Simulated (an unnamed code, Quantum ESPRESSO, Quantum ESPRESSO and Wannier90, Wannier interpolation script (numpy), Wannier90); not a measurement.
# PdAu: spin Hall conductivity from Wannier functions

How well does PdAu turn a charge current into a spin current?

Program: Quantum ESPRESSO and Wannier90. Level of theory: PBEsol, plane waves, spinors with spin–orbit coupling; Wannier interpolation. Results are calculated unless marked as measured.

In doubt: a PseudoDojo file used here is known to give poor structures and forces, which bears on pressures, cells, forces and phonons.

## (1) The starting structure

It takes space group R-3m (No. 166, trigonal). Conventional cell: a = 2.852 Å, b = 2.852 Å, c = 13.836 Å, α = 90.00°, β = 90.00°, γ = 120.00°. Nearest to Pd lie 6 Au at 2.83 Å and 6 Pd at 2.85 Å. Au has 6 Pd at 2.83 Å and 6 Au at 2.85 Å nearest. Farther neighbours are not listed.

The cell is taken from the Materials Project. The cell comes from a database of computed structures and need not be a phase that has been made.

## (2) SCF on spinors

A spin Hall current needs spin–orbit coupling here, so the states are spinors from the start. The run fixes the density and the energy scale for the windows of the Wannier step.

scf.in

```
&control
  calculation = 'scf', prefix = 'w', outdir = './tmp', pseudo_dir = './pseudo'
/
&system
  ibrav = 0, nat = 2, ntyp = 2
  ecutwfc = 70
  occupations = 'smearing', smearing = 'gauss', degauss = 0.009996
  nbnd = 55
  noncolin = .true., lspinorb = .true.
/
&electrons
  conv_thr = 1e-09, mixing_beta = 0.4, mixing_mode = 'plain', electron_maxstep = 100
/
CELL_PARAMETERS angstrom
 1.42622634 0.82343216 4.61186401
 -1.42622634 0.82343216 4.61186401
 0.00000000 -1.64686432 4.61186401
ATOMIC_SPECIES
 Pd 1.0 Pd.upf
 Au 1.0 Au.upf
ATOMIC_POSITIONS crystal
 Pd 0.50000000 0.50000000 0.50000000
 Au 0.00000000 0.00000000 0.00000000
K_POINTS automatic
 6 6 6 0 0 0
```

Run with:

```console
$ OMP_NUM_THREADS=1 mpirun -n 4 pw.x -nk 4 -in scf.in > scf.out
```

The log of the run:

```text
[excerpt: banner, timings and solver notes left out]
Program PWSCF v.7.5 starts
     bravais-lattice index     =            0
     lattice parameter (alat)  =       9.2542  a.u.
     unit-cell volume          =     219.3010 (a.u.)^3
     number of atoms/cell      =            2
     number of atomic types    =            2
     number of electrons       =        37.00
     number of Kohn-Sham states=           55
     kinetic-energy cutoff     =      70.0000  Ry
     charge density cutoff     =     280.0000  Ry
     scf convergence threshold =      1.0E-09
     mixing beta               =       0.4000
     number of iterations used =            8  plain     mixing
     Exchange-correlation= PBESOL
                           (   1   4  10   8   0   0   0)
     Non magnetic calculation with spin-orbit
     celldm(1)=   9.254151  celldm(2)=   0.000000  celldm(3)=   0.000000
     celldm(4)=   0.000000  celldm(5)=   0.000000  celldm(6)=   0.000000
     crystal axes: (cart. coord. in units of alat)
               a(1) = (   0.291240   0.168147   0.941757 )
               a(2) = (  -0.291240   0.168147   0.941757 )
               a(3) = (   0.000000  -0.336295   0.941757 )
     reciprocal axes: (cart. coord. in units 2 pi/alat)
               b(1) = (  1.716798  0.991194  0.353948 )
               b(2) = ( -1.716798  0.991194  0.353948 )
               b(3) = (  0.000000 -1.982388  0.353948 )
     PseudoPot. # 1 for Pd read from file:
     ./pseudo/Pd.upf
     Pseudo is Norm-conserving + core correction, Zval = 18.0
     Generated using ONCVPSP code by D. R. Hamann
     PseudoPot. # 2 for Au read from file:
     ./pseudo/Au.upf
     Pseudo is Norm-conserving + core correction, Zval = 19.0
     Generated using ONCVPSP code by D. R. Hamann
     atomic species   valence    mass     pseudopotential
     Pd               18.00     1.00000     Pd( 1.00)
     Au               19.00     1.00000     Au( 1.00)
     12 Sym. Ops., with inversion, found
   Cartesian axes
     site n.     atom                  positions (alat units)
         1        Pd     tau(   1) = (   0.0000000   0.0000000   1.4126352  )
         2        Au     tau(   2) = (   0.0000000   0.0000000   0.0000000  )
     number of k points=    32  Gaussian smearing, width (Ry)=  0.0100
                       cart. coord. in units 2pi/alat
        k(    1) = (   0.0000000   0.0000000   0.0000000), wk =   0.0046296
        k(    2) = (   0.0000000  -0.3303980   0.0589914), wk =   0.0277778
[... cut ...]
   -32.8399 -32.8399 -32.7886 -32.7886 -28.6859 -28.6859 -28.6364 -28.6364
    12.3028  12.3028  14.0646  14.0646  14.3495  14.3495  14.8272  14.8272
    15.6946  15.6946  16.1674  16.1674  16.5646  16.5646  16.9228  16.9228
    17.6203  17.6203  18.1305  18.1305  18.5983  18.5983  18.7376  18.7376
    31.5586  31.5586  33.0281  33.0281  34.5112  34.5112  35.9693  35.9693
    36.3421  36.3421  38.1117  38.1117  39.3730  39.3730  39.8699
          k = 1.4307 0.4956-0.1770 (  2154 PWs)   bands (ev):
   -85.7772 -85.7772 -64.3149 -64.3149 -49.4566 -49.4566 -33.1943 -33.1943
   -32.8735 -32.8735 -32.8239 -32.8239 -28.7198 -28.7198 -28.6681 -28.6681
    13.4953  13.4953  13.7648  13.7648  14.1530  14.1530  14.6313  14.6313
    15.9927  15.9927  16.4006  16.4006  16.9597  16.9597  17.2342  17.2342
    17.8346  17.8346  18.6834  18.6834  19.3496  19.3496  19.6566  19.6566
    29.7692  29.7692  31.0526  31.0526  33.5910  33.5910  34.0276  34.0276
    35.1905  35.1905  35.8030  35.8030  39.1348  39.1348  39.3209
          k = 0.0000 0.0000-0.5309 (  2166 PWs)   bands (ev):
   -85.7833 -85.7833 -64.3290 -64.3290 -49.4353 -49.4353 -33.1450 -33.1450
   -32.8313 -32.8313 -32.7518 -32.7518 -28.6752 -28.6752 -28.6030 -28.6030
    11.5255  11.5255  14.0595  14.0595  14.4010  14.4010  14.7423  14.7423
    15.7909  15.7909  16.4644  16.4644  16.6907  16.6907  16.8912  16.8912
    17.2426  17.2426  17.2827  17.2827  18.2547  18.2547  18.4601  18.4601
    32.0094  32.0094  32.5259  32.5259  35.3756  35.3756  37.1497  37.1497
    39.1616  39.1616  40.6670  40.6670  41.3172  41.3172  41.4304
     the Fermi energy is    19.3120 ev
!    total energy              =    -565.03342149 Ry
     estimated scf accuracy    <          1.1E-10 Ry
     smearing contrib. (-TS)   =      -0.00077898 Ry
     internal energy E=F+TS    =    -565.03264252 Ry
     The total energy is F=E-TS. E is the sum of the following terms:
     one-electron contribution =    -165.76141578 Ry
     hartree contribution      =     105.24219386 Ry
     xc contribution           =     -91.34518468 Ry
     ewald contribution        =    -413.16823593 Ry
     convergence has been achieved in  10 iterations
     XML data file, charge density, pseudopotentials, collected wavefunctions
     Called by init_run:
     Called by electrons:
     Called by c_bands:
     Called by *egterg:
     Called by h_psi:
                                        0.00s GPU  (     285 calls)
     General routines
     Parallel routines
=------------------------------------------------------------------------------=
   JOB DONE.
=------------------------------------------------------------------------------=
=------------------------------------------------------------------------------=
   JOB DONE.
=------------------------------------------------------------------------------=
```

Wall time 63 s (4 MPI ranks of Arm Neoverse V2, shared host); 4.2 min of CPU time.

Read from the output:

| Quantity | Value |
| --- | --- |
| Fermi energy | 19.31 eV |

The run, held to time reversal, converged; its Fermi energy lies at 19.31 eV on this program's zero.

## (3) Reference path

A path that lies mostly off the mesh serves as the test of the interpolation.

bands.in

```
&control
  calculation = 'bands', prefix = 'w', outdir = './tmp', pseudo_dir = './pseudo', verbosity = 'low'
/
&system
  ibrav = 0, nat = 2, ntyp = 2
  ecutwfc = 70
  occupations = 'smearing', smearing = 'gauss', degauss = 0.009996
  nbnd = 55
  noncolin = .true., lspinorb = .true.
/
&electrons
  conv_thr = 1e-09, mixing_beta = 0.4, mixing_mode = 'plain', electron_maxstep = 100, diago_full_acc = .true.
/
CELL_PARAMETERS angstrom
 1.42622634 0.82343216 4.61186401
 -1.42622634 0.82343216 4.61186401
 0.00000000 -1.64686432 4.61186401
ATOMIC_SPECIES
 Pd 1.0 Pd.upf
 Au 1.0 Au.upf
ATOMIC_POSITIONS crystal
 Pd 0.50000000 0.50000000 0.50000000
 Au 0.00000000 0.00000000 0.00000000
K_POINTS crystal_b
6
 0.00000000 0.00000000 0.00000000 10
 0.50000000 0.50000000 0.50000000 10
 0.81208077 0.18791923 0.50000000 10
 0.50000000 -0.18791923 0.18791923 10
 0.50000000 -0.00000000 0.00000000 10
 0.00000000 0.00000000 0.00000000 10
```

Run with:

```console
$ OMP_NUM_THREADS=1 mpirun -n 4 pw.x -nk 4 -in bands.in > bands.out
```

The log of the run:

```text
[excerpt: banner, timings and solver notes left out]
[banner, memory and clock lines left out]
     bravais-lattice index     =            0
     lattice parameter (alat)  =       9.2542  a.u.
     unit-cell volume          =     219.3010 (a.u.)^3
     number of atoms/cell      =            2
     number of atomic types    =            2
     number of electrons       =        37.00
     number of Kohn-Sham states=           55
     kinetic-energy cutoff     =      70.0000  Ry
     charge density cutoff     =     280.0000  Ry
     Exchange-correlation= PBESOL
[...]
-85.7833 -85.7833 -64.3289 -64.3289 -49.4355 -49.4355 -33.1560 -33.1560
   -32.8228 -32.8228 -32.7520 -32.7520 -28.6700 -28.6700 -28.6028 -28.6028
    10.6530  10.6530  13.2197  13.2197  14.3030  14.3030  15.5171  15.5171
    15.7682  15.7682  16.2549  16.2549  16.4783  16.4783  17.6610  17.6610
    17.7463  17.7463  18.7831  18.7831  19.0537  19.0537  19.4571  19.4571
    24.8047  24.8047  34.2782  34.2782  35.4692  35.4692  37.3224  37.3224
    38.5751  38.5751  39.0867  39.0867  39.5459  39.5459  39.9048
     XML data file, pseudopotentials, collected wavefunctions
                                        0.00s GPU  (     532 calls)
                                        0.00s GPU  (     532 calls)
```

Run time: 60 s. Hardware: 4 MPI ranks.

## (4) States on the Wannier mesh

This interface needs every point of a uniform mesh, without symmetry, and many empty states for the outer window.

nscf.in

```
&control
  calculation = 'nscf', prefix = 'w', outdir = './tmp', pseudo_dir = './pseudo', verbosity = 'low'
/
&system
  ibrav = 0, nat = 2, ntyp = 2
  ecutwfc = 70
  occupations = 'smearing', smearing = 'gauss', degauss = 0.009996
  nbnd = 90
  noncolin = .true., lspinorb = .true.
  nosym = .true., noinv = .true.
/
&electrons
  conv_thr = 1e-09, mixing_beta = 0.4, mixing_mode = 'plain', electron_maxstep = 100, diago_full_acc = .true.
/
CELL_PARAMETERS angstrom
 1.42622634 0.82343216 4.61186401
 -1.42622634 0.82343216 4.61186401
 0.00000000 -1.64686432 4.61186401
ATOMIC_SPECIES
 Pd 1.0 Pd.upf
 Au 1.0 Au.upf
ATOMIC_POSITIONS crystal
 Pd 0.50000000 0.50000000 0.50000000
 Au 0.00000000 0.00000000 0.00000000
K_POINTS crystal
216
 0.0000000000 0.0000000000 0.0000000000 0.00462963
 0.0000000000 0.0000000000 0.1666666667 0.00462963
 0.0000000000 0.0000000000 0.3333333333 0.00462963
 ... (the rest of the uniform mesh)
```

Run with:

```console
$ OMP_NUM_THREADS=1 mpirun -n 4 pw.x -nk 4 -in nscf.in > nscf.out
```

The log of the run:

```text
[excerpt: banner, timings and solver notes left out]
[banner, memory and clock lines left out]
     bravais-lattice index     =            0
     lattice parameter (alat)  =       9.2542  a.u.
     unit-cell volume          =     219.3010 (a.u.)^3
     number of atoms/cell      =            2
     number of atomic types    =            2
     number of electrons       =        37.00
     number of Kohn-Sham states=           90
     kinetic-energy cutoff     =      70.0000  Ry
     charge density cutoff     =     280.0000  Ry
[...]
Dense  grid:    17417 G-vectors     FFT dimensions: (  50,  50,  50)
     The potential is recalculated from file :
     ./tmp/w.save/charge-density
     Starting wfcs are   38 randomized atomic wfcs +   52 random wfcs
     Band Structure Calculation
     End of band structure calculation
     Number of k-points >= 100: set verbosity='high' to print the bands.
     the Fermi energy is    19.3120 ev
     (compare with:    19.3120 eV, computed in scf)
     XML data file, pseudopotentials, collected wavefunctions
                                        0.00s GPU  (    1897 calls)
                                        0.00s GPU  (    1897 calls)
```

Wall time 8 min (4 MPI ranks); 32 min of CPU time.

## (5) Overlaps, projections and spin matrices

Overlaps between neighbouring points give spreads and the position operator; the spin matrices serve the spin current.

pw2wan.in

```
&inputpp
  outdir = './tmp', prefix = 'w', seedname = 'w'
  write_mmn = .true., write_amn = .true., write_spn = .true., spn_formatted = .true.
/
```

Run with:

```console
$ OMP_NUM_THREADS=1 mpirun -n 4 pw2wannier90.x -in pw2wan.in > pw2wannier90.out
```

The log of the run:

```text
[excerpt: banner, timings and solver notes left out]
[banner, memory and clock lines left out]
     Reading nscf_save data
     ./tmp/w.save/
     IMPORTANT: XC functional enforced from input :
     Exchange-correlation= PBESOL
                           (   1   4  10   8   0   0   0)
     Any further DFT definition will be discarded
     Please, verify this is what you really want
     Reading collected, re-writing distributed wavefunctions
      Spin CASE ( non-collinear )
  Wannier mode is: standalone
  -----------------
  *** Reading nnkp
  -----------------
[...]
0.000000    0.000000    1.412635  1  1  1    1.000000
[... cut ...]
  *** Compute  A projections
  Number of local k points =      216
  AMN calculated
  ---------------
  *** Compute  M
  ---------------
  Number of local k points =      216
  MMN calculated
  ------------------
  *** Compute  Spin
  ------------------
  Number of local k points =      216
  SPIN calculated
  *** Orbital terms are not computed
  *** SHC terms are not computed
  ----------------
  *** Write bands
  ----------------
  *** Plot info is not printed
  *** Parity info is not printed
  ------------
  *** Stop pp
  ------------
     Internal routines:
     Internal routines:
```

Run time: 88 s. Hardware: 4 MPI ranks.

## (6) Wannier90

The subspace is chosen for smoothness across the zone with the frozen states kept; with no localisation steps the functions are the projections of the trial orbitals on that subspace.

w.win

```
num_wann = 36
num_bands = 74
exclude_bands = 1-16
dis_win_max = 59.98
dis_froz_max = 22.31
dis_num_iter = 100
dis_conv_tol = 1e-7
dis_mix_ratio = 0.8
num_iter = 0
conv_tol = 1e-6
conv_window = 4
num_print_cycles = 50
guiding_centres = true
spinors = true
spn_formatted = true
write_u_matrices = true
begin projections
f=0.500000,0.500000,0.500000:s;p;d
f=0.000000,0.000000,0.000000:s;p;d
end projections
begin unit_cell_cart
ang
 1.42622634 0.82343216 4.61186401
 -1.42622634 0.82343216 4.61186401
 0.00000000 -1.64686432 4.61186401
end unit_cell_cart
begin atoms_frac
Pd 0.50000000 0.50000000 0.50000000
Au 0.00000000 0.00000000 0.00000000
end atoms_frac
mp_grid = 6 6 6
begin kpoints
 0.0000000000 0.0000000000 0.0000000000
 0.0000000000 0.0000000000 0.1666666667
 0.0000000000 0.0000000000 0.3333333333
 ... (the rest of the uniform mesh)
end kpoints
```

Run with:

```console
$ OMP_NUM_THREADS=1 mpirun -n 4 wannier90.x w > wannier90.out
```

The log of the run:

```text
[excerpt: banners, tables of k-points and intermediate centres left out]
                                    SYSTEM
                                    ------
                              Lattice Vectors (Ang)
                    a_1     1.426226   0.823432   4.611864
                    a_2    -1.426226   0.823432   4.611864
                    a_3     0.000000  -1.646864   4.611864
                   Unit Cell Volume:      32.49706  (Ang^3)
                        Reciprocal-Space Vectors (Ang^-1)
                    b_1     2.202731   1.271747   0.454132
                    b_2    -2.202731   1.271747   0.454132
                    b_3     0.000000  -2.543494   0.454132
 *----------------------------------------------------------------------------*
 |   Site       Fractional Coordinate          Cartesian Coordinate (Ang)     |
 +----------------------------------------------------------------------------+
 | pd   1   0.50000   0.50000   0.50000   |    0.00000   0.00000   6.91780    |
 | au   1   0.00000   0.00000   0.00000   |    0.00000   0.00000   0.00000    |
 *----------------------------------------------------------------------------*
                                ------------
                                K-POINT GRID
                                ------------
             Grid size =  6 x  6 x  6      Total points =  216
 *---------------------------------- MAIN ------------------------------------*
 |  Number of Wannier Functions               :                36             |
 |  Number of Objective Wannier Functions     :                36             |
 |  Number of input Bloch states              :                74             |
[... cut ...]
  WF centre and spread    4  ( -0.000000, -0.000000,  6.917796 )     2.19488992
  WF centre and spread    5  ( -0.000000, -0.000000,  6.917796 )     2.09281424
  WF centre and spread    6  ( -0.000000,  0.000000,  6.917796 )     2.09281424
  WF centre and spread    7  ( -0.000000, -0.000000,  6.917796 )     2.09281458
  WF centre and spread    8  ( -0.000000,  0.000000,  6.917796 )     2.09281458
  WF centre and spread    9  ( -0.000000,  0.000000,  6.917796 )     0.72526135
  WF centre and spread   10  ( -0.000000,  0.000000,  6.917796 )     0.72526135
  WF centre and spread   11  (  0.000000,  0.000000,  6.917796 )     0.73150647
  WF centre and spread   12  (  0.000000,  0.000000,  6.917796 )     0.73150647
  WF centre and spread   13  ( -0.000000,  0.000000,  6.917796 )     0.73150648
  WF centre and spread   14  (  0.000000, -0.000000,  6.917796 )     0.73150648
  WF centre and spread   15  ( -0.000000, -0.000000,  6.917796 )     0.71762117
  WF centre and spread   16  ( -0.000000, -0.000000,  6.917796 )     0.71762117
  WF centre and spread   17  (  0.000000, -0.000000,  6.917796 )     0.71762117
  WF centre and spread   18  (  0.000000,  0.000000,  6.917796 )     0.71762117
  WF centre and spread   19  (  0.000000,  0.000000,  0.000000 )     1.85720005
  WF centre and spread   20  ( -0.000000, -0.000000, -0.000000 )     1.85720005
  WF centre and spread   21  (  0.000000,  0.000000,  0.000000 )     2.13456547
  WF centre and spread   22  ( -0.000000, -0.000000,  0.000000 )     2.13456547
  WF centre and spread   23  (  0.000000, -0.000000, -0.000000 )     1.99539617
  WF centre and spread   24  (  0.000000,  0.000000, -0.000000 )     1.99539617
  WF centre and spread   25  (  0.000000, -0.000000,  0.000000 )     1.99540013
  WF centre and spread   26  (  0.000000, -0.000000, -0.000000 )     1.99540013
  WF centre and spread   27  (  0.000000,  0.000000, -0.000000 )     0.78276266
  WF centre and spread   28  ( -0.000000,  0.000000,  0.000000 )     0.78276266
  WF centre and spread   29  (  0.000000,  0.000000, -0.000000 )     0.79400642
  WF centre and spread   30  (  0.000000,  0.000000,  0.000000 )     0.79400642
  WF centre and spread   31  (  0.000000,  0.000000,  0.000000 )     0.79400644
  WF centre and spread   32  (  0.000000, -0.000000, -0.000000 )     0.79400644
  WF centre and spread   33  ( -0.000000,  0.000000,  0.000000 )     0.78345471
  WF centre and spread   34  (  0.000000, -0.000000, -0.000000 )     0.78345471
  WF centre and spread   35  ( -0.000000,  0.000000,  0.000000 )     0.78345473
  WF centre and spread   36  ( -0.000000, -0.000000, -0.000000 )     0.78345473
  Sum of centres and spreads (  0.000000, -0.000000,124.520328 )    47.85660215
         Spreads (Ang^2)       Omega I      =    27.532123406
        ================       Omega D      =     0.000871481
                               Omega OD     =    20.323606921
    Final Spread (Ang^2)       Omega Total  =    47.856601809
 Writing checkpoint file w.chk... done
 *---------------------------------------------------------------------------*
 |                               PLOTTING                                    |
 *---------------------------------------------------------------------------*
 *===========================================================================*
 *===========================================================================*
 All done: wannier90 exiting
```

Numbers from this step:

```yaml
gauge_invariant_spread: 27.53 Å²
diagonal_spread: 8.71e-4 Å²
off_diagonal_spread: 20.32 Å²
total_spread: 47.86 Å²
```

(Continued in part 2 of 2.)

[Logs and program files are shortened in this print: banners, set-up blocks, solver, clock and traceback lines can be left out without a mark of their own.]

[Logs are printed without paths, hosts, clocks, repeated set-up lines and the standing remarks that a program may print on its own settings, such as how far it seeks lower states.]

[Hosts, paths, dates, database ids (printed as entryN), source tags and the programs' standing remarks are cut or masked in the printed files.]

[Where a cell is said to come from a database of computed structures, the database is the Materials Project.]

[Lattice constants of own cells that a recipe calls measured were typed without a cited source.]
